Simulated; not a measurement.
# ScF3 (Pm-3m): a volume series of phonon spectra

Which modes of ScF3 drive its thermal expansion?

What experiment has found for this phase:
- volume expansion coefficient -24 1e-6/K near room temperature (given in “Descriptors for thermal expansion in solids”, 2017, arXiv:1701.03966)

Program: an electronic-structure code. Level of theory: DFT LDA, scalar-relativistic, plane waves, PAW. Results are calculated unless marked as measured.

Experimental background.

For ScF3, cubic ReO3-type (undoped powder), “Negative thermal expansion and local lattice distortion in the (Sc1-xTix)F3 and related solid solutions” (2016, arxiv:1612.02755) gives, by synchrotron X-ray powder diffraction, structure refinement: lattice constant a (cubic lattice parameter a) 4.0115 ± 0.0001 Å [room-temperature value].

This is a report of a sequence of runs, with most program output left out.

## Step 1: The structure

It takes space group Pm-3m (No. 221, cubic). Conventional cell: a = 4.012 Å, b = 4.012 Å, c = 4.012 Å, α = 90.00°, β = 90.00°, γ = 90.00°. Sc has 6 F at 2.01 Å nearest. Nearest to F lie 2 Sc at 2.01 Å. Farther neighbours and most contacts between anions are not listed.

## Step 2: Probe on a coarse mesh

Before spending time, one coarse run tells the gap and the pressure of the starting cell.

The input, input.yaml:

```yaml
crystal:
  lattice:
    - [4.01245, 0.0, 0.0]
    - [0.0, 4.01245, 0.0]
    - [0.0, 0.0, 4.01245]
  atoms:
    - { symbol: Sc, position: [0.0, 0.0, 0.0] }
    - { symbol: F, position: [0.5, 0.0, 0.0] }
    - { symbol: F, position: [0.0, 0.5, 0.0] }
    - { symbol: F, position: [0.0, 0.0, 0.5] }
kpoints:
  mp_grid: { grid: [4, 4, 4] }
hamiltonian:
  xc: lda
scf:
  occupations: { method: gaussian, width: 0.1 }
output:
  forces: true
  stress: true
  eigenvalues: true
```

The run is started by

```sh
dft run input.yaml --threads 4 --pin off --max-ram 8192MiB --backend cpu --events-out ev --progress --plain --runs-dir out
```

It took 0.41 s on 4 threads of Intel Xeon Platinum 8559C (Emerald Rapids), shared host; peak memory 0.35 GiB; 0.93 s of CPU time.

A gap read on the k-mesh alone can miss the band edges.

Numbers from this step:

- pressure: -2.961 GPa
- gap on the k-mesh: 6.212 eV
- volume per atom: 16.15 Å³

The start is under -3.0 GPa at this level and looks like an insulator or semiconductor on this mesh.

## Step 3: Finding the static equilibrium

The vibrations must be taken about the equilibrium of this functional, not about the starting cell, so the structure is relaxed.

input.yaml, the sections that differ from step 2:

```yaml
kpoints:
  mp_grid: { grid: [6, 6, 6] }
scf:
  occupations: { method: gaussian, width: 0.02 }
output:
  forces: true
  stress: true
  eigenvalues: true
  write_density: true
  write_potential: true
  elf: true
  volumetric_format: npy
relax:
  adjacent_minimum: "off"
  f_tol: 0.005
  max_steps: 80
  cell: { stress_tol: 0.05 }
# crystal, hamiltonian: as in step 2
```

Elapsed: 2.1 s, on 4 threads; peak memory 0.41 GiB.

Relaxation path:

| step | energy less that of the first step (eV) | largest force component (eV/Å) | pressure (GPa) | volume (Å³) |
| --- | --- | --- | --- | --- |
| 1 | 0.0000 | 0.0000 | -2.97 | 64.60 |
| 2 | -0.0215 | 0.0000 | -0.85 | 63.32 |
| 3 | -0.0252 | 0.0000 | 0.03 | 62.82 |
| 4* | -0.0177 | 0.0000 | -0.20 | 62.82 |
| 5 | -0.0183 | 0.0000 | 0.00 | 62.71 |
| 6* | -0.0180 | 0.0000 | -0.01 | 62.71 |

Relaxation steps marked * repeat the geometry before them on a plane-wave basis chosen anew for their cell, so energy and pressure can jump there.

Forces are held to the 48 operations that the run works with; a distortion that breaks them can't arise in this run.

```csv
"conventional cell, symmetrised",before,after,change
a (Å),4.012,3.973,-1.0 %
b (Å),4.012,3.973,-1.0 %
c (Å),4.012,3.973,-1.0 %
volume (Å³/atom),16.15,15.68,-2.9 %
```

Final coordinates:

```xyz
4
Lattice="3.9730 0.0000 0.0000 0.0000 3.9730 0.0000 0.0000 0.0000 3.9730" Properties=species:S:1:pos:R:3 pbc="T T T"
Sc    0.0000    0.0000    0.0000
F     1.9865    0.0000    0.0000
F     0.0000    1.9865    0.0000
F     0.0000    0.0000    1.9865
```

Numbers from this step:

| Property | Result |
| --- | --- |
| pressure | -0.01018 GPa |
| gap on the k-mesh | 6.363 eV |
| volume per atom | 15.68 Å³ |

ELF in the ac plane at fractional y = 0.000, with atoms of Sc and F within 0.2 Å of it. It is the smooth field of the valence electrons, not physical close to the nuclei.

Ten even steps from '0' (0.00) to '9' (0.80), each cell a mean:
```
47825997993486
88614999982278
54101688841024
33200245310123
98730001001489
89972000003899
58983000015897
79972000004899
99851000002699
55310123200145
32101578730012
87413899972168
58725998983487
15835975893584
```
Columns run along a (4.0 Å), rows up along c (4.0 Å). Atoms in or near the plane, at fractional coordinates: Sc at (0.00, 0.00), F at (0.50, 0.00), F at (0.00, 0.50).

Valence density in the ac plane at fractional y = 0.000, with atoms of Sc and F within 0.2 Å of it. It is the smooth field of the valence electrons, not physical close to the nuclei.

Ten even steps from '0' (0 e/Å³) to '9' (13 e/Å³), each cell a mean:
```
54100257410024
32000022100012
00000000000000
00000000000000
11000000000001
63100000000014
96100000000027
74100000000025
21000000000002
00000000000000
00000000000000
21000011100001
43100146310024
54200279610035
```
Columns run along a (4.0 Å), rows up along c (4.0 Å). Atoms in or near the plane, at fractional coordinates: Sc at (0.00, 0.00), F at (0.50, 0.00), F at (0.00, 0.50).

Electrostatic potential energy in the ac plane at fractional y = 0.000, with atoms of Sc and F within 0.2 Å of it. With pseudopotentials it is smooth inside the atoms' cores, unlike the true potential.

Values in eV, 14 rows by 14 columns, each cell a mean:
```
-60 -54 -29 -10  -2 -21 -37 -42 -35 -13  -3 -15 -38 -56
-45 -35 -18  -5   2  -4 -19 -25 -16   0   0  -9 -24 -38
-17 -13  -6   1   4   6   5   4   6   6   4  -1  -9 -15
 -4  -2   2   4   6   8   8   8   8   7   6   4   0  -3
-18 -10   3   6   8   9   9   9   9   8   7   6   0 -13
-40 -32  -7   7   9   9   9   9   9   9   8   6 -16 -35
-44 -39 -15   7   9   9   9   9   9   9   8   4 -25 -42
-42 -35 -10   7   9   9   9   9   9   9   8   5 -19 -37
-27 -18   1   7   8   9   9   9   9   9   8   6  -4 -21
 -4  -1   3   5   7   8   9   9   9   8   6   4   2  -2
-12  -9  -3   2   5   7   7   7   7   6   4   1  -5 -10
-34 -27 -14  -3   3   1 -10 -15  -7   3   2  -6 -18 -29
-59 -50 -27  -9  -1 -18 -35 -39 -32 -10  -2 -13 -35 -54
-60 -59 -34 -12  -4 -27 -42 -44 -40 -18  -4 -17 -45 -60
```
Columns run along a (4.0 Å; values clipped at the 3rd and 97th percentile), rows up along c (4.0 Å). Atoms in or near the plane, at fractional coordinates: Sc at (0.00, 0.00), F at (0.50, 0.00), F at (0.00, 0.50).

The relaxation ends with a pressure of -0.01 GPa.

## Step 4: Tight relaxation

The thresholds are tightened for a last relaxation ahead of the phonons, and where mesh or smearing change with them the cell follows.

input.yaml, the sections that differ from step 3:

```yaml
crystal:
  lattice:
    - [3.972977181, 0.0, 0.0]
    - [0.0, 3.972977181, 0.0]
    - [0.0, 0.0, 3.972977181]
  atoms:
    - { symbol: Sc, position: [0.0, 0.0, 0.0] }
    - { symbol: F, position: [0.5, 0.0, 0.0] }
    - { symbol: F, position: [0.0, 0.5, 0.0] }
    - { symbol: F, position: [0.0, 0.0, 0.5] }
scf:
  occupations: { method: fixed }
relax:
  adjacent_minimum: "off"
  f_tol: 0.001
  max_steps: 60
  cell: { stress_tol: 0.01 }
# kpoints, hamiltonian, output: as in step 3
```

Run time: 1 s. Hardware: 4 threads; peak memory 0.38 GiB; 3.2 s of CPU time.

Little changed from the start: no atom moved by 0.005 Å and no cell edge by 0.1 %.

Numbers from this step:

* pressure: -0.003415 GPa

Valence density in the ac plane at fractional y = 0.000, with atoms of Sc and F within 0.2 Å of it. It is the smooth field of the valence electrons, not physical close to the nuclei.

Values in e/Å³, 14 rows by 14 columns, each cell a mean:
```
 7  5  2  1  1  3  7  9  6  2  1  1  3  6
 4  3  1  0  0  1  3  3  2  1  0  0  2  3
 1  1  0  0  0  0  1  1  1  0  0  0  0  1
 1  1  0  0  0  0  0  0  0  0  0  0  0  1
 2  1  1  0  0  0  0  0  0  0  0  0  1  2
 8  5  1  0  0  0  0  0  0  0  0  1  2  6
13  8  2  0  0  0  0  0  0  0  0  1  3  9
 9  6  2  0  0  0  0  0  0  0  0  1  3  7
 4  2  1  0  0  0  0  0  0  0  0  0  1  3
 1  1  0  0  0  0  0  0  0  0  0  0  0  1
 1  1  0  0  0  0  0  0  0  0  0  0  0  1
 3  2  1  0  0  1  2  2  1  1  0  0  1  2
 6  5  2  1  1  2  6  8  5  1  1  1  3  5
 7  6  3  1  1  4  9 13  8  2  1  1  4  7
```
Columns run along a (4.0 Å), rows up along c (4.0 Å). Atoms in or near the plane, at fractional coordinates: Sc at (0.00, 0.00), F at (0.50, 0.00), F at (0.00, 0.50).

Electrostatic potential energy in the ac plane at fractional y = 0.000, with atoms of Sc and F within 0.2 Å of it. With pseudopotentials it is smooth inside the atoms' cores, unlike the true potential.

Ten even steps from '_' (-60 eV) to '@' (9 eV), each cell a mean:
```
____==##%%++--::--**%%**--__
::--**##%%%%++++**%%%%##++--
****##%%@@@@@@@@@@@@@@%%##**
%%%%%%@@@@@@@@@@@@@@@@@@%%%%
**##@@@@@@@@@@@@@@@@@@@@%%**
::==##@@@@@@@@@@@@@@@@@@**--
::--**@@@@@@@@@@@@@@@@@@++::
::--##@@@@@@@@@@@@@@@@@@++--
==**%%@@@@@@@@@@@@@@@@@@%%++
%%%%@@@@@@@@@@@@@@@@@@@@%%%%
**##%%%%@@@@@@@@@@@@@@%%####
--==**%%@@%%##**##@@%%##**==
__..==##%%**----==##%%**--__
____--**%%==::::::**%%**::__
```
Columns run along a (4.0 Å; values clipped at the 3rd and 97th percentile), rows up along c (4.0 Å). Atoms in or near the plane, at fractional coordinates: Sc at (0.00, 0.00), F at (0.50, 0.00), F at (0.00, 0.50).

ELF in the ac plane at fractional y = 0.000, with atoms of Sc and F within 0.2 Å of it. It is the smooth field of the valence electrons, not physical close to the nuclei.

Ten even steps from '_' (0.00) to '@' (0.80), each cell a mean:
```
==##%%::++@@@@##@@@@--==%%**
%%%%**..==@@@@@@@@%%::::##%%
++==..__..**%%%%%%==..__::==
----::____::==++--..__..::--
@@%%##--______..____..==%%@@
%%@@@@##::__________--%%@@@@
++%%@@%%--________..++%%@@##
##@@@@##::__________==%%@@@@
@@@@%%++..__________::**@@@@
++++--..__..::--::____..==++
--::..__..++##%%##--____..::
%%##==..--%%@@@@@@##::..**%%
++%%##::++@@@@%%@@%%--==%%##
..++%%--++@@##++%%@@--++%%==
```
Columns run along a (4.0 Å), rows up along c (4.0 Å). Atoms in or near the plane, at fractional coordinates: Sc at (0.00, 0.00), F at (0.50, 0.00), F at (0.00, 0.50).

The residual pressure is -0.0034 GPa, small enough for phonons.

## Step 5: Phonons, V/V0 1

The same q-mesh and k-mesh are kept at every volume, so that much of their error can cancel in the differences.

The input, input.yaml:

```yaml
crystal:
  lattice:
    - [3.9728937429, 0.0, 0.0]
    - [0.0, 3.9728937429, 0.0]
    - [0.0, 0.0, 3.9728937429]
  atoms:
    - { symbol: Sc, position: [0.0, 0.0, 0.0] }
    - { symbol: F, position: [0.5, 0.0, 0.0] }
    - { symbol: F, position: [0.0, 0.5, 0.0] }
    - { symbol: F, position: [0.0, 0.0, 0.5] }
kpoints:
  mp_grid: { grid: [6, 6, 6] }
hamiltonian:
  xc: lda
scf:
  occupations: { method: fixed }
output:
  eigenvalues: true
phonons:
  method: dfpt
  dielectric: true
  rigid_motions: translations
  qmesh: [2, 2, 2]
  temperatures: { t_max: 1000, t_step: 50 }
  qpath:
    path:
      - [[0.0, 0.0, 0.0], [0.0, 0.5, 0.0], [0.5, 0.5, 0.0], [0.0, 0.0, 0.0], [0.5, 0.5, 0.5], [0.0, 0.5, 0.0]]
      - [[0.5, 0.5, 0.5], [0.5, 0.5, 0.0]]
    npoints: 10
```

It took 28 s on 4 threads; peak memory 0.73 GiB.

Numbers from this step:

* lowest frequency on the path: -14.69 cm⁻¹
* point group: m-3m
* highest frequency: 693.2 cm⁻¹

LO-TO term included. Phonon branches along the path, in cm⁻¹:

| point | branch 1 | branch 2 | branch 3 | branch 4 | branch 9 | branch 10 | branch 11 | branch 12 |
| --- | --- | --- | --- | --- | --- | --- | --- | --- |
| Γ | 0 | 0 | 0 | 124 | 246 | 488 | 488 | 693 |
| halfway | 44 | 44 | 128 | 137 | 332 | 487 | 487 | 664 |
| X | 57 | 57 | 131 | 163 | 457 | 486 | 486 | 607 |
| halfway | 80 | 85 | 136 | 152 | 437 | 484 | 485 | 632 |
| M | -13 | 106 | 151 | 151 | 422 | 484 | 487 | 638 |
| halfway | 70 | 97 | 135 | 140 | 328 | 482 | 486 | 659 |
| Γ | 0 | 0 | 0 | 124 | 246 | 488 | 488 | 693 |
| halfway | 92 | 101 | 101 | 186 | 322 | 484 | 484 | 660 |
| R | -15 | -15 | -15 | 234 | 403 | 486 | 486 | 663 |
| halfway | 74 | 90 | 97 | 186 | 424 | 484 | 487 | 648 |
| X | 57 | 57 | 131 | 163 | 457 | 486 | 486 | 607 |
| jump to R | -15 | -15 | -15 | 234 | 403 | 486 | 486 | 663 |
| halfway | -14 | 82 | 82 | 212 | 413 | 486 | 486 | 654 |
| M | -13 | 106 | 151 | 151 | 422 | 484 | 487 | 638 |

Tetrahedra on 16 16 16, mean over bins of 10 cm⁻¹. Table of phonon density of states by wavenumber; read off at these points:

wavenumber (cm⁻¹), phonon density of states (1/cm⁻¹/cell) and a bar:
```
      -15      0.000 
        5      0.001 
       35      0.007 #
       55      0.015 ##
       85      0.031 #####
      105      0.059 #########
      135      0.033 #####
      155      0.028 ####
      185      0.048 #######
      205      0.039 ######
      225      0.031 #####
      255      0.008 #
      275      0.007 #
      305      0.008 #
      325      0.008 #
      355      0.009 #
      375      0.010 ##
      405      0.018 ###
      425      0.012 ##
      455      0.000 
      475      0.000 
      485      0.200 ##############################
      495      0.000 
      525      0.000 
      545      0.000 
      575      0.000 
      595      0.000 
      625      0.005 #
      645      0.031 #####
      655      0.031 #####
      675      0.005 #
      695      0.000
```

The modes has structure finer than the step of the table below, so its rows give means over 20 cm⁻¹, whole bins alone (the curve runs from -11.4 to 722 cm⁻¹). Peaks (cm⁻¹: height): F 103.9: 0.0454, 486.7: 0.123, 648.1: 0.0267; Sc 103.9: 0.00554, 210.0: 0.00843, 260.7: 0.0114, 311.4: 0.0120, 362.2: 0.0114, 417.5: 0.0168, 486.7: 0.0207.

Phonopy on the run's constants, 15x15x15 mesh, Gaussian sigma 5.2 cm⁻¹. Table of modes by wavenumber; means over each step; values in 1/cm⁻¹/cell:

```csv
wavenumber (cm⁻¹),F,Sc
0,0.00182,4.3e-5
20,0.00310,2.8e-4
40,0.00818,8.8e-4
60,0.0154,0.00296
80,0.0240,0.00475
100,0.0387,0.00492
120,0.0381,0.00334
140,0.0367,0.00294
160,0.0307,0.00397
180,0.0371,0.00760
200,0.0316,0.00726
220,0.0284,0.00596
240,0.00966,0.00260
260,0.00422,0.00945
280,0.00116,0.00172
300,0.00231,0.00621
320,0.00208,0.00759
340,0.00169,0.00439
360,0.00162,0.00964
380,0.00169,0.00842
400,0.00123,0.0144
420,0.00111,0.0144
440,3.6e-4,0.00462
460,5.9e-4,7.0e-4
480,0.0665,0.0111
500,0.0186,0.00314
520,0,0
540,0,0
560,0,0
580,0,0
600,2.9e-4,8.2e-6
620,0.00384,3.1e-4
640,0.0194,0.00219
660,0.0168,0.00291
680,0.00276,0.00114
700,2.3e-4,1.1e-4
```

Born charge (rows field, columns displacement) (e), principal values of the symmetric part by kind of site:

| atom | atoms with these values | low | middle | high | mean |
| --- | --- | --- | --- | --- | --- |
| Sc1 | 1 | 3.98 | 3.98 | 3.98 | 3.98 |
| F2 | 3 | -2.70 | -0.64 | -0.64 | -1.33 |

In full for F2:

```
-2.70  0.00  0.00
 0.00 -0.64  0.00
 0.00  0.00 -0.64
```

ε∞:

```
2.28 0.00 0.00
0.00 2.28 0.00
0.00 0.00 2.28
```

No LO-TO term. The modes at Γ (shares of kinetic energy by element, %):

| mode | frequency (cm⁻¹) | symmetry | Sc % | F % |
| --- | --- | --- | --- | --- |
| 1 | 0.0 | T1u | 44 | 56 |
| 2 | 0.0 | T1u | 44 | 56 |
| 3 | 0.0 | T1u | 44 | 56 |
| 4 | 124.1 | T2u | 0 | 100 |
| 5 | 124.1 | T2u | 0 | 100 |
| 6 | 124.1 | T2u | 0 | 100 |
| 7 | 187.5 | T1u | 36 | 64 |
| 8 | 187.5 | T1u | 36 | 64 |
| 9 | 187.5 | T1u | 36 | 64 |
| 10 | 487.7 | T1u | 20 | 80 |
| 11 | 487.7 | T1u | 20 | 80 |
| 12 | 487.7 | T1u | 20 | 80 |

Displacements in mode 6 (124.1 cm⁻¹), the largest set to 1:
```
Sc1  0.00  0.00  0.00
F2   0.00  0.31 -0.45
F3   1.00  0.00  0.45
F4  -1.00 -0.31  0.00
```

Displacements in mode 7 (187.5 cm⁻¹), the largest set to 1:
```
Sc1 -0.05 -0.31  0.71
F2  -0.02  0.44 -1.00
F3   0.07 -0.15 -1.00
F4   0.07  0.44  0.33
```

The lowest solved frequency is -14.7 cm⁻¹, so the cell is unstable here and gives no valid free energy.

## Step 6: Single point at a scaled cell, V/V0 1.015

Symmetry fixes every atom, so a single point at the scaled cell gives the energy and pressure of this member.

The cell differs from the one that the last finished run ended in (a 3.973 → 3.993 Å, b 3.973 → 3.993 Å, c 3.973 → 3.993 Å).

input.yaml, the sections that differ from step 5:

```yaml
crystal:
  lattice:
    - [3.9926597088, 0.0, 0.0]
    - [0.0, 3.9926597088, 0.0]
    - [0.0, 0.0, 3.9926597088]
  atoms:
    - { symbol: Sc, position: [0.0, 0.0, 0.0] }
    - { symbol: F, position: [0.5, 0.0, 0.0] }
    - { symbol: F, position: [0.0, 0.5, 0.0] }
    - { symbol: F, position: [0.0, 0.0, 0.5] }
output:
  forces: true
  stress: true
  eigenvalues: true
# kpoints, hamiltonian, scf: as in step 5
# phonons: removed
```

Elapsed: 0.42 s, on 4 threads; peak memory 0.38 GiB.

This step gave:

| Property | Result |
| --- | --- |
| pressure | -1.538 GPa |
| gap on the k-mesh | 6.288 eV |
| volume per atom | 15.91 Å³ |

At this level the gap is 6.29 eV on the k-mesh of the self-consistent run, which can miss the band edges.

## Step 7: Phonons, V/V0 1.015

Phonons at this volume give one point of F(V, T); meshes stay fixed along the series.

input.yaml, the sections that differ from step 6:

```yaml
output:
  eigenvalues: true
phonons:
  method: dfpt
  dielectric: true
  rigid_motions: translations
  qmesh: [2, 2, 2]
  temperatures: { t_max: 1000, t_step: 50 }
  qpath:
    path:
      - [[0.0, 0.0, 0.0], [0.0, 0.5, 0.0], [0.5, 0.5, 0.0], [0.0, 0.0, 0.0], [0.5, 0.5, 0.5], [0.0, 0.5, 0.0]]
      - [[0.5, 0.5, 0.5], [0.5, 0.5, 0.0]]
    npoints: 10
# crystal, kpoints, hamiltonian, scf: as in step 6
```

Run time: 27 s. Hardware: 4 threads; peak memory 0.72 GiB.

No mode is imaginary beyond numerical noise at the solved wavevectors. The highest zone-centre mode (no LO–TO term) moved by -4.7 % for a volume change of +1.5 %.

## Step 8: A cell at another volume, V/V0 0.985

The cell differs from the one that the last finished run ended in (a 3.993 → 3.953 Å, b 3.993 → 3.953 Å, c 3.993 → 3.953 Å).

The input, input.yaml:

```yaml
crystal:
  lattice:
    - [3.9529291158, 0.0, 0.0]
    - [0.0, 3.9529291158, 0.0]
    - [0.0, 0.0, 3.9529291158]
  atoms:
    - { symbol: Sc, position: [0.0, 0.0, 0.0] }
    - { symbol: F, position: [0.5, 0.0, 0.0] }
    - { symbol: F, position: [0.0, 0.5, 0.0] }
    - { symbol: F, position: [0.0, 0.0, 0.5] }
kpoints:
  mp_grid: { grid: [6, 6, 6] }
hamiltonian:
  xc: lda
scf:
  occupations: { method: fixed }
output:
  forces: true
  stress: true
  eigenvalues: true
  write_density: true
  write_potential: true
  elf: true
  volumetric_format: npy
```

Run time: 0.47 s. Hardware: 4 threads; peak memory 0.38 GiB.

The run ends at a pressure of 1.66 GPa.

## Step 9: Lattice dynamics at this volume, V/V0 0.985

input.yaml, the sections that differ from step 8:

```yaml
output:
  eigenvalues: true
phonons:
  method: dfpt
  dielectric: true
  rigid_motions: translations
  qmesh: [2, 2, 2]
  temperatures: { t_max: 1000, t_step: 50 }
  qpath:
    path:
      - [[0.0, 0.0, 0.0], [0.0, 0.5, 0.0], [0.5, 0.5, 0.0], [0.0, 0.0, 0.0], [0.5, 0.5, 0.5], [0.0, 0.5, 0.0]]
      - [[0.5, 0.5, 0.5], [0.5, 0.5, 0.0]]
    npoints: 10
# crystal, kpoints, hamiltonian, scf: as in step 8
```

It took 24 s on 4 threads; peak memory 0.72 GiB; 90 s of CPU time.

The lowest solved frequency is -49.9 cm⁻¹, so the cell is unstable here and gives no valid free energy. The highest zone-centre mode (no LO–TO term) moved by +4.8 % for a volume change of -1.5 %.

## Step 10: A cell at another volume, V/V0 1.03

input.yaml, the sections that differ from step 9:

```yaml
crystal:
  lattice:
    - [4.0122318829, 0.0, 0.0]
    - [0.0, 4.0122318829, 0.0]
    - [0.0, 0.0, 4.0122318829]
  atoms:
    - { symbol: Sc, position: [0.0, 0.0, 0.0] }
    - { symbol: F, position: [0.5, 0.0, 0.0] }
    - { symbol: F, position: [0.0, 0.5, 0.0] }
    - { symbol: F, position: [0.0, 0.0, 0.5] }
output:
  forces: true
  stress: true
  eigenvalues: true
# kpoints, hamiltonian, scf: as in step 9
# phonons: removed
```

It took 0.39 s on 4 threads; peak memory 0.39 GiB.

The run ends at a pressure of -2.96 GPa.

(Continued in part 2 of 2.)

[Logs are printed without paths, hosts, clocks, repeated set-up lines and the standing remarks that a program may print on its own settings, such as how far it seeks lower states.]

[Hosts, paths, dates, database ids (printed as entryN), source tags and the programs' standing remarks are cut or masked in the printed files.]

[A step with changed settings may run another functional than the one named; its input shows which.]

[Pressures of single members of a volume series are the stress at the run's cutoff; with an incomplete basis they can lie off −dE/dV of the same runs, and they are not shown converged.]
